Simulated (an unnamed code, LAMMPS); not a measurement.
# Gap against volume in glassy 63ZnO-37GeO2 (mol %) (102 atoms)

Density of this cell: 5.10 g/cm³. The cell holds 102 atoms: 27 Zn, 16 Ge and 59 O. Cell: a = 10.425 Å, b = 10.910 Å, c = 11.101 Å, α = 88.8°, β = 89.1°, γ = 91.9°. The starting structure: 102 atoms (27 Zn, 16 Ge, 59 O) placed at random at 4.43 g/cm³, melted at 4000 K for 10 ps at fixed volume with the Morse and Coulomb pair potential with partial charges (Pedone, Malavasi, Menziani, Cormack and Segre, J. Phys. Chem. B 110, 11780 (2006)). Quenched from 4000 K to 300 K at 50 K/ps and fixed volume, held 10 ps at zero pressure, then minimised at fixed cell.

Calculated with the unnamed code: Kohn-Sham DFT, LDA, PAW (set soft_2), plane waves; cutoff 420 eV, Γ point, gaussian smearing of 0.05 eV. The relaxed cell was scaled evenly and the atoms were relaxed at each volume. The gap is that between the highest filled and the lowest empty Kohn-Sham level on the run's k-points.

| volume (Å³/atom) | gap (eV) |
| --- | --- |
| 11.130 | 1.150 |
| 11.624 | ? |
| 11.995 | 1.119 |
| 12.366 | 1.078 |
| 12.737 | 1.041 |
| 13.108 | 1.072 |

Task: Fit a straight line in ln V to the rows given and interpolate to the withheld row.

Worked fit:

A volume deformation potential makes the spacing linear in u = ln(V/V0), with V0 = 12.366 Å³ the relaxed volume; v is the spacing.

| u = ln(V/V0) | v (eV) |
| --- | --- |
| -0.105361 | 1.1497 |
| -0.0304589 | 1.1187 |
| 0 | 1.0781 |
| 0.0295593 | 1.0413 |
| 0.0582695 | 1.0719 |

With n = 5: mean u = -0.00959821, mean v = 1.09194, Σ(u − ū)² = 0.015837, Σ(u − ū)(v − v̄) = -0.0095653. Slope b = -0.0095653 / 0.015837 = -0.60398; intercept a = v̄ − b ū = 1.0861.

At the withheld volume u = -0.06188, and v = a + b u.

Prediction at 11.624: 1.124 eV. The run gave 1.147 eV, so the fit is low by 0.024 eV (2.1 % of the value).

The rows follow a line only loosely (correlation 0.90 in size over all rows, under the 0.97 asked here), so the slope of -0.60 eV is a mean trend and no deformation potential. Among the rows given, the largest miss of the fit is at 12.737, by 0.027 eV (25 % of the range of the table).

Limits: The table spans 16 % in volume, wide for a linear law. Local or semilocal functionals tend to put gaps under measured ones. Only the Γ point is sampled. Atoms move by up to 2.1 Å in these relaxations, so the structure changes along the series. Defect or tail levels can set the spacing of a disordered cell.

Wall times in the study that this comes from, which may hold more runs than are used here (unnamed code, LDA, Zn27Ge16O59, 102 atoms, k-mesh 1×1×1, cutoff 420 eV), all on 4 threads of AMD EPYC 9R45 (Zen 5), shared host:

| run | runs | wall time |
| --- | --- | --- |
| SCF and DOS | 1 | 11 s |
| relaxation of atoms | 5 | 52 s to 5.3 min each |

[Hosts, paths, dates, database ids (printed as entryN), source tags and the programs' standing remarks are cut or masked in the printed files.]
